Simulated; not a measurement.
# Li_i (8-fold void) in Li2O (Fm-3m), charge 0, part 2 of 2

Aim: the structure, spin and electronic states of Li_i (8-fold void) in Li2O (Fm-3m) with charge 0. The model is a cell of 81 host atoms with 1 Li put in.

Plane-wave PAW DFT, PBEsol; relaxation and single points of a defect supercell.

So far: Set-up; Relaxation, PBEsol.

## Step 2: Relaxation, PBEsol (continued)

Level of this step: plane-wave PAW DFT, PBEsol; relaxation of all atoms of a defect supercell; PAW set soft_1.

The steps of the relaxation:

```csv
step,energy less that of the first step (eV),largest force component (eV/Å)
1,0.0000,1.8914
2,-1.5060,0.8864
3,-2.0631,0.1612
4,-2.0542,0.2602
5,-2.0973,0.0207
6,-2.0981,0.0234
7,-2.1004,0.0288
8,-2.1013,0.0593
9,-2.1038,0.0308
10,-2.1064,0.0217
11,-2.1059,0.0497
12,-2.1075,0.0124
```

Relaxation steps 4, 11 were tried and not accepted.

The atoms that moved most (Å, from the sites as typed, ahead of the random displacement, the mean shift of all atoms taken out):

```csv
atom,dx,dy,dz,length
Li8,0.087,-0.075,0.086,0.143
Li79,0.083,-0.078,-0.086,0.142
Li22,-0.084,-0.079,0.082,0.141
Li20,0.080,0.079,-0.082,0.139
Li26,-0.085,-0.070,-0.085,0.139
Li25,0.083,0.072,0.085,0.139
Li53,-0.083,0.077,0.080,0.138
Li16,-0.082,0.075,-0.082,0.138
```

The largest force component ends at 0.0124 eV/Å, within the tolerance of 0.02 eV/Å. The energy fell by 2.11 eV, counted from the randomly displaced start.

Neighbours of Li82 at the end:

| atom | distance (Å) |
| --- | --- |
| Li8 | 2.118 |
| Li79 | 2.119 |
| Li25 | 2.121 |
| Li22 | 2.121 |
| Li26 | 2.122 |
| Li20 | 2.124 |
| Li53 | 2.126 |
| Li16 | 2.128 |
| O9 | 2.160 |
| O48 | 2.170 |

## Step 3: Single point

Defect states can disperse in a cell of this size, so the energy is taken again at a 2×2×2 shifted mesh, on the relaxed structure. This run also reports how far each state near the gap is spread, and the spin density at the nuclei.

The sampling is now a 2×2×2 shifted mesh.

Input file q0_M1.point/input.yaml:

```yaml
crystal:
  checkpoint: "../q0_M1.relax.run"
  host: checkpoint
basis:
  ecutwfc: 420
  xc_grid: 2
hamiltonian:
  xc: pbesol
  pseudopotentials: { kind: paw, paw: { folder: soft_1 }, xc_functional: pbe }
kpoints:
  mp_grid: { grid: [2, 2, 2], shift: [0.5, 0.5, 0.5] }
magnetization:
  spin_polarized: true
  initial_magnetization: 1
  spin_locking: { lock_magnetization: hard }
scf:
  occupations: { method: fermi_dirac, width: 0.01 }
  max_iter: 60
output:
  forces: true
  eigenvalues: true
  charged_corrections:
    epsilon: 2.94
    static_epsilon: 7.44
    defect_position: [0.166667, 0.833333, 0.833333]
  eigenstates: { localisation: true }
  populations: true
  efg: {}
checkpoint:
  read: "../q0_M1.relax.run"
  write: "../q0_M1.point.run"
  compress: false
  write_wavefunctions: false
  write_every: 100000
```

Launch:

```bash
$ dft run input.yaml --threads 4 --pin off --max-ram 7536MiB --backend cpu --events-out ev --progress --plain --runs-dir out
```

Numbers of over 12 decimals in the logs are rounded to 6 here.

The program printed:

```text
[...]
crystal.checkpoint: the structure is that of <dir>, a `relax` run, at its step 12: its result, under pbesol at a charge of 0 e; 82 atoms read, 0 with a starting moment; crystal.structure_sha256 for this input is
[...]
Crystal: 82 atoms, lattice volume = 647.690 Å³
Basis set: ecut = 420 eV, 12627 PW (Γ), exchange–correlation on 144×144×144 points (8 copies of the dense FFT grid, shifted against one another)
Bands: 246, of which v1, the nominal top of the filled ones, is band 164 counted from 1 (163 counted from 0)
Symmetry: 1 space group operations
[...]
k-points: 4 of 8 (time reversal used)
[...]
Stability of the state it starts from, as read at its close in the collinear treatment: not read negative (Ritz values of 1 − χ₀K, real part plus size of imaginary part, from 1.1 to 1.3, by its mixing steps under no symmetry); [...]
Starting moments: Σ|m| = 1 μB on 82 of 82 sites; this step starts from the density that it was given
[...]
iter 1 solved again at ethr=1.44e-5 eV; its pass at ethr=3.10e-3 eV (dr2=4.70e-2 eV) is discarded
[...]
SCF iter  10: F=-26386.396949 eV  HF=-26386.396949 eV  |F-HF|=1.06e-10  |Δ(HF+E_count)|=  8.15e-10  Δρ=2.20e-7 (↑1.86e-7 ↓2.20e-7)  dr2=7.16e-10  dr2_m=5.81e-11  M=1.000 μB ∫|m|=1.196 μB  ethr=4.02e-12  ⟨swp⟩=2.0  Hψ=3304  notcnv=0
SCF 1 converged in 10 iterations: F = -26386.396949 eV  dr2 = 7.16e-10
[...]
SCF converged after 10 iterations
[...]
Magnetization: 1.0000 μB (164.0000 up, 163.0000 down)
Absolute magnetization: 1.1988 μB (∫|ρ↑−ρ↓|, with the PAW one-centre terms)
[...]
Per-site moments (μB) at R_I (Å): [(0.00328745, 0.813972), (0.00325455, 0.807550), (-0.00359476, 0.818682), [... 79 left out ...]
Free energy (F): -26386.396949 eV
[...]
Internal energy: -26386.396916 eV  (E = F + TS)
E sigma→0 (E₀):  -26386.396932 eV
Entropy (-TS):   -0.000034 eV (-0.000 meV/atom)
Fermi energy:    8.274326 (↑ 8.385466, ↓ 5.592826) eV
[...]
--- Forces (eV/Å), atoms counted from 1 ---
  atom   1  Li    -0.04621537    -0.00440364     0.02295867
  atom   2  Li     0.03418074     0.00887505    -0.02189891
  [... 5 atoms left out ...]
  atom   8  Li    -0.01447180    -0.04544163    -0.01064003
  atom   9  O      0.02294066    -0.13968744     0.02142557
  [... 6 atoms left out ...]
  atom  16  Li    -0.00202814     0.03947996     0.00028659
  [... 3 atoms left out ...]
  atom  20  Li     0.00778681     0.01021055     0.00303878
  [... 1 atom left out ...]
  atom  22  Li     0.00049539    -0.00993388    -0.00419145
  [... 2 atoms left out ...]
  atom  25  Li    -0.01180168     0.05299136    -0.01392124
  atom  26  Li     0.00496298    -0.04590032     0.00537618
  [... 26 atoms left out ...]
  atom  53  Li     0.00363577     0.01573171     0.00719092
  [... 25 atoms left out ...]
  atom  79  Li    -0.00551603    -0.01012295     0.00135040
  [... 2 atoms left out ...]
  atom  82  Li    -0.00658317     0.01461872    -0.00336946
  max |Σ_I F_I| component: 6.16e-7 eV/Å
--- PAW observables at the nuclei: V_zz in 10²¹ V/m², potentials from the cell's mean, atoms counted from 1 ---
  [... 14 lines on atoms farther from the defect left out ...]
  atom   8  Li V_zz =    -0.040262   η = 0.0743   by run symmetry: allowed
            electrostatic potential = -166.966642 V   contact ρ = 93.295972 e/Å³   contact ρ_s (e/Å³): all electrons +0.004149, valence +0.004463
  atom   9  O  V_zz =    +0.937822   η = 0.0085   by run symmetry: allowed
[...]
atom  16  Li V_zz =    -0.041299   η = 0.0714   by run symmetry: allowed
[...]
atom  20  Li V_zz =    -0.039625   η = 0.1619   by run symmetry: allowed
[...]
atom  22  Li V_zz =    -0.038030   η = 0.1851   by run symmetry: allowed
[...]
atom  25  Li V_zz =    -0.037392   η = 0.1268   by run symmetry: allowed
[...]
atom  26  Li V_zz =    -0.036166   η = 0.0514   by run symmetry: allowed
[...]
atom  53  Li V_zz =    -0.038589   η = 0.1357   by run symmetry: allowed
[...]
atom  79  Li V_zz =    -0.038056   η = 0.1518   by run symmetry: allowed
[...]
atom  82  Li V_zz =    -0.042415   η = 0.0877   by run symmetry: allowed
[...]
--- Band table (eV; the first three rows and the last of 8) ---
[...]
[... further k-points left out ...]
--- Löwdin populations: 82 sites ---
  site symbol       q [e]    m [muB]
     0     Li      2.2838     0.0047
     1     Li      2.2833     0.0043
  [... 5 atoms left out ...]
     7     Li      2.2912     0.0102
     8      O      7.2570    -0.0007
  [... 6 atoms left out ...]
    15     Li      2.2904     0.0094
  [... 3 atoms left out ...]
    19     Li      2.2875     0.0070
  [... 1 atom left out ...]
    21     Li      2.2880     0.0074
  [... 2 atoms left out ...]
    24     Li      2.2859     0.0052
    25     Li      2.2861     0.0055
  [... 26 atoms left out ...]
    52     Li      2.2875     0.0069
  [... 25 atoms left out ...]
    78     Li      2.2880     0.0075
  [... 2 atoms left out ...]
    81     Li      2.3155     0.0179
  spilling = 0.015284 (of n_electrons = 327.000000)
```

Run time: 2.2 min. Hardware: 4 threads of Arm Neoverse V2, shared host; peak memory 3.4 GiB.

Reading the cycles: dr2 is the Hartree energy of the density residual (eV), the measure of convergence; HF is the Harris–Foulkes estimate of the energy, which meets the free energy F at convergence.

Under PBEsol at a 2×2×2 shifted mesh the largest force component on this structure is 0.18 eV/Å, so it isn't at rest in these settings.

From eigenstates.tsv, first k-point; energies on the run's zero. The participation number counts the atoms that a state is spread over, of 82; bands count from 0.

```csv
spin,band,energy (eV),occupation,participation,largest share on,share
down,157,2.677,1.00,24.0,O39,0.08
down,158,2.746,1.00,35.5,O12,0.04
down,159,2.748,1.00,34.9,O78,0.05
down,160,2.753,1.00,32.6,O60,0.06
down,161,2.955,1.00,33.2,O69,0.05
down,162,2.955,1.00,33.2,O69,0.04
down,163,8.556,0.00,74.5,Li38,0.02
down,164,8.615,0.00,77.0,Li59,0.02
down,165,8.628,0.00,75.7,Li22,0.02
down,166,8.760,0.00,73.0,Li29,0.02
down,167,9.122,0.00,76.9,Li38,0.02
up,158,2.747,1.00,35.6,O12,0.04
up,159,2.747,1.00,33.9,O78,0.05
up,160,2.751,1.00,34.0,O60,0.05
up,161,2.957,1.00,33.2,O69,0.05
up,162,2.957,1.00,33.2,O69,0.04
up,163,8.314,1.00,65.0,Li38,0.03
up,164,8.458,0.00,73.5,Li7,0.02
up,165,8.476,0.00,75.4,Li79,0.02
up,166,8.613,0.00,72.7,Li29,0.02
up,167,8.926,0.00,76.5,Li38,0.02
up,168,9.033,0.00,76.2,Li22,0.02
```

Valence electrons by atom (Löwdin), nearest atoms first, with the excess over far atoms of the same element, which can also hold differences between inequivalent host sites (the log counts sites from 0):

| atom | distance from the centre (Å) | electrons | excess |
| --- | --- | --- | --- |
| Li82 | 0.01 | 2.315 | 0.031 |
| Li22 | 2.12 | 2.288 | 0.004 |
| Li53 | 2.12 | 2.288 | 0.003 |
| Li26 | 2.12 | 2.286 | 0.002 |
| Li16 | 2.12 | 2.290 | 0.006 |
| Li25 | 2.12 | 2.286 | 0.001 |
| Li8 | 2.12 | 2.291 | 0.007 |
| Li20 | 2.13 | 2.288 | 0.003 |

The atoms' spheres hold 0.10 of the 1 μB, none over 0.01 μB.

Isotropic hyperfine couplings from the contact spin densities (Fermi contact term with core polarisation, no dipolar part), the largest:

```csv
atom,isotope,distance from the centre (Å),contact spin density (e/Å³),A (MHz)
O9,17O,2.16,0.353,-31.7
O48,17O,2.17,0.338,-30.3
O51,17O,5.09,0.231,-20.8
O75,17O,5.10,0.229,-20.6
O69,17O,6.86,0.215,-19.3
O63,17O,5.10,0.206,-18.5
O6,17O,5.11,0.205,-18.4
O42,17O,5.09,0.200,-18.0
O66,17O,5.10,0.200,-17.9
O72,17O,5.10,0.173,-15.5
```

## Step 4: A twin run

A result that moves with a numerical setting isn't converged in it, so settings are changed against the first run's last step.

Input file q0_M1.try0/input.yaml:

```yaml
crystal:
  lattice:
    - [0.0, 6.86718926, 6.86718926]
    - [6.86718926, 0.0, 6.86718926]
    - [6.86718926, 6.86718926, 0.0]
  atoms:
    - { symbol: Li, position: [0.24938678, 0.24979097, 0.25118645] }
    - { symbol: Li, position: [0.0825776, 0.08461353, 0.08503923] }
[... 5 atom lines left out ...]
    - { symbol: Li, position: [0.07736688, 0.10120252, 0.74538321] }
    - { symbol: O, position: [0.00848931, -0.00945034, 0.67633396] }
[... 6 atom lines left out ...]
    - { symbol: Li, position: [0.25504484, 0.56578521, 0.92287228] }
[... 3 atom lines left out ...]
    - { symbol: Li, position: [0.07693739, 0.74392396, 0.10164378] }
[... 1 atom line left out ...]
    - { symbol: Li, position: [0.25594486, 0.92204304, 0.56629262] }
[... 2 atom lines left out ...]
    - { symbol: Li, position: [0.2549761, 0.92346616, 0.92256548] }
    - { symbol: Li, position: [0.07779595, 0.74255816, 0.74564821] }
[... 9 atom lines left out ...]
    - { symbol: O, position: [0.32731062, -0.00689371, 0.67347494] }
[... 11 atom lines left out ...]
    - { symbol: O, position: [0.32385487, 0.67610843, -0.00846686] }
[... 4 atom lines left out ...]
    - { symbol: Li, position: [0.43370781, 0.74406537, 0.74446475] }
[... 25 atom lines left out ...]
    - { symbol: Li, position: [0.89835889, 0.92191887, 0.92403985] }
[... 2 atom lines left out ...]
    - { symbol: Li, position: [0.16561549, 0.83415678, 0.83378439] }
  host:
    repeats: [3, 3, 3]
    atoms:
      - { symbol: Li, position: [0.75, 0.75, 0.75] }
      - { symbol: Li, position: [0.25, 0.25, 0.25] }
      - { symbol: O, position: [0.0, 0.0, 0.0] }
basis:
  ecutwfc: 420
  xc_grid: 2
hamiltonian:
  xc: pbesol
  pseudopotentials: { kind: paw, paw: { folder: soft_1 }, xc_functional: pbe }
kpoints:
  mp_grid: { grid: [1, 1, 1], shift: [0.0, 0.0, 0.0] }
magnetization:
  spin_polarized: true
  initial_magnetization: 1
  spin_locking: { lock_magnetization: hard }
scf:
  occupations: { method: tetrahedron }
  max_iter: 60
output:
  forces: true
  eigenvalues: true
  charged_corrections:
    epsilon: 2.94
    static_epsilon: 7.44
    defect_position: [0.166667, 0.833333, 0.833333]
```

The program printed:

```text
[...]
Warning: scf.occupations.method: one k-point leaves the tetrahedra no width, so the bands are filled by fermi_dirac at 0.0002 eV. [...]
[...]
Crystal: 82 atoms, lattice volume = 647.690 Å³
Basis set: ecut = 420 eV, 12627 PW (Γ), exchange–correlation on 144×144×144 points (8 copies of the dense FFT grid, shifted against one another)
Bands: 246, of which v1, the nominal top of the filled ones, is band 164 counted from 1 (163 counted from 0)
Symmetry: 1 space group operations
[...]
k-points: 1
[...]
Starting moments: Σ|m| = 1 μB on 82 of 82 sites
[...]
SCF iter   1: F=—  HF=-26384.384925 eV  |F-HF|=—  |Δ(HF+E_count)|=         —  Δρ=2.65e-2 (↑2.37e-2 ↓2.65e-2)  dr2=1.05e1  dr2_m=1.84e-2  M=1.000 μB ∫|m|=1.001 μB  β_m=0.30  ethr=3.10e-3  ⟨swp⟩=5.0  Hψ=1912  notcnv=0  defer=90
[...]
SCF iter  12: F=-26385.575711 eV  HF=-26385.575711 eV  |F-HF|=1.65e-9  |Δ(HF+E_count)|=   9.63e-9  Δρ=3.21e-7 (↑3.05e-7 ↓3.21e-7)  dr2=1.50e-9  dr2_m=1.48e-10  M=1.000 μB ∫|m|=1.125 μB  ethr=1.77e-11  ⟨swp⟩=3.5  Hψ=1161  notcnv=0
SCF 1 converged in 12 iterations: F = -26385.575711 eV  dr2 = 1.50e-9
[...]
SCF converged after 12 iterations
[...]
Magnetization: 1.0000 μB (164.0000 up, 163.0000 down)
Absolute magnetization: 1.1325 μB (∫|ρ↑−ρ↓|, with the PAW one-centre terms)
[...]
Per-site moments (μB) at R_I (Å): [(0.00303189, 0.813972), (0.00244651, 0.807550), (-6.645433737589377e-5, 0.818682), [... 79 left out ...]
Free energy (F): -26385.575711 eV
[...]
Internal energy: -26385.575711 eV  (E = F + TS)
E sigma→0 (E₀):  -26385.575711 eV
Fermi energy:    8.338420 (↑ 8.338420, ↓ 5.728625) eV
[...]
--- Forces (eV/Å), atoms counted from 1 ---
  atom   1  Li    -0.04142730    -0.00471310     0.02616528
  atom   2  Li     0.05650074     0.02379903    -0.05512401
  [... 5 atoms left out ...]
  atom   8  Li    -0.04375168    -0.06739765    -0.03967158
  atom   9  O      0.02982896    -0.04687426     0.02728156
  [... 6 atoms left out ...]
  atom  16  Li     0.02387198     0.05653196     0.02660415
  [... 3 atoms left out ...]
  atom  20  Li    -0.01479868     0.02534024     0.03555256
  [... 1 atom left out ...]
  atom  22  Li     0.02366734    -0.02700757    -0.03615924
  [... 2 atoms left out ...]
  atom  25  Li    -0.04632187     0.07905004    -0.04861097
  atom  26  Li     0.03537391    -0.06954185     0.03598338
  [... 26 atoms left out ...]
  atom  53  Li     0.03611802     0.03125411    -0.01620809
  [... 25 atoms left out ...]
  atom  79  Li    -0.03730057    -0.02655120     0.02412696
  [... 2 atoms left out ...]
  atom  82  Li    -0.00680451     0.01106946    -0.00395828
  max |Σ_I F_I| component: 6.26e-7 eV/Å
--- Band table (eV) ---
[...]
```

It took 13 s on 4 threads; peak memory 1.2 GiB; 50 s of CPU time.

The change under test: scf.occupations.method = "fermi_dirac" (was "fixed"), scf.occupations.width = 0.1, kpoints.mp_grid.shift = [0.0, 0.0, 0.0] (was [0.25, 0.25, 0.25]), scf.occupations.width = null (was 0.1) and scf.occupations.method = "tetrahedron" (was "fermi_dirac"). Keys that steer the run, such as step limits, occupations and the start, can differ too, as the input shows.

The energy moves by 0.287 eV against the sound run on this structure.

From the caveats of place-levels on the PBEsol run of this state at a 2×2×2 shifted mesh, each cut to its opening words:

- charge 0 (1 μB): its displacements don't fall off away from the defect: farther atoms stand 0.02 Å off the host's places
- charge 0 (1 μB): its moments are held at its close (magnetization.spin_locking), by a field of 0.040 eV a Bohr magneton, and its energy and levels are of the state that this [...]

Forces of up to 0.15 eV/Å remain, so this geometry is not at rest at this level.

## Step 5: Summary of results

```json
{
  "charge": "0",
  "total moment": "1.00 μB, locked in the input",
  "energy gained in the first finished relaxation of this state as set up": "2.11 eV, from the start as set up",
  "largest displacement from the places given at the start": "0.14 Å",
  "neighbours of Li82": "Li 2.12, Li 2.12, Li 2.12, Li 2.12, Li 2.12, Li 2.12, Li 2.13, Li 2.13, O 2.16, O 2.17 Å",
  "states at the filling edge": "highest filled above lowest empty"
}
```

In words: At charge 0 the cell relaxes by 2.11 eV from its start (a figure that depends in part on that start) in its first finished relaxation; after the last one (PBEsol) atoms stand up to 0.14 Å from the places given at the start. place-levels (PBEsol) holds charge 0 at 1 μB, and puts (+1/0) at 4.91 eV and (0/−1) at 5.06 eV (with band filling) above the valence top, with a gap of 4.88 eV. The energy fell by 2.107 eV from the randomly displaced start; against the sites as typed, Li8 ends farthest off, by 0.14 Å, once the mean shift is taken out. Under PBEsol at a 2×2×2 shifted mesh, the highest filled level lies above the lowest empty one, over k-points or spin channels, under a smearing of 0.01 eV. Under PBEsol the spin or a carrier reads as spread out; as far as it is, those hyperfine couplings shrink as the cell grows and aren't those of a centre alone. What this leaves open: PBEsol makes the gap too small and tends to spread out bound carriers; force components of up to 0.18 eV/Å remain in a run at the final settings.

[Logs are printed without paths, hosts, clocks, repeated set-up lines and the standing remarks that a program may print on its own settings, such as how far it seeks lower states.]

[Hosts, paths, dates, database ids (printed as entryN), source tags and the programs' standing remarks are cut or masked in the printed files.]

[A defect's name tells the site on which it was built; relaxed atoms can leave that site.]

[For some hosts the program warned that the k-mesh of the response run may be too coarse for force constants and the static dielectric constant; such warnings are not shown here.]
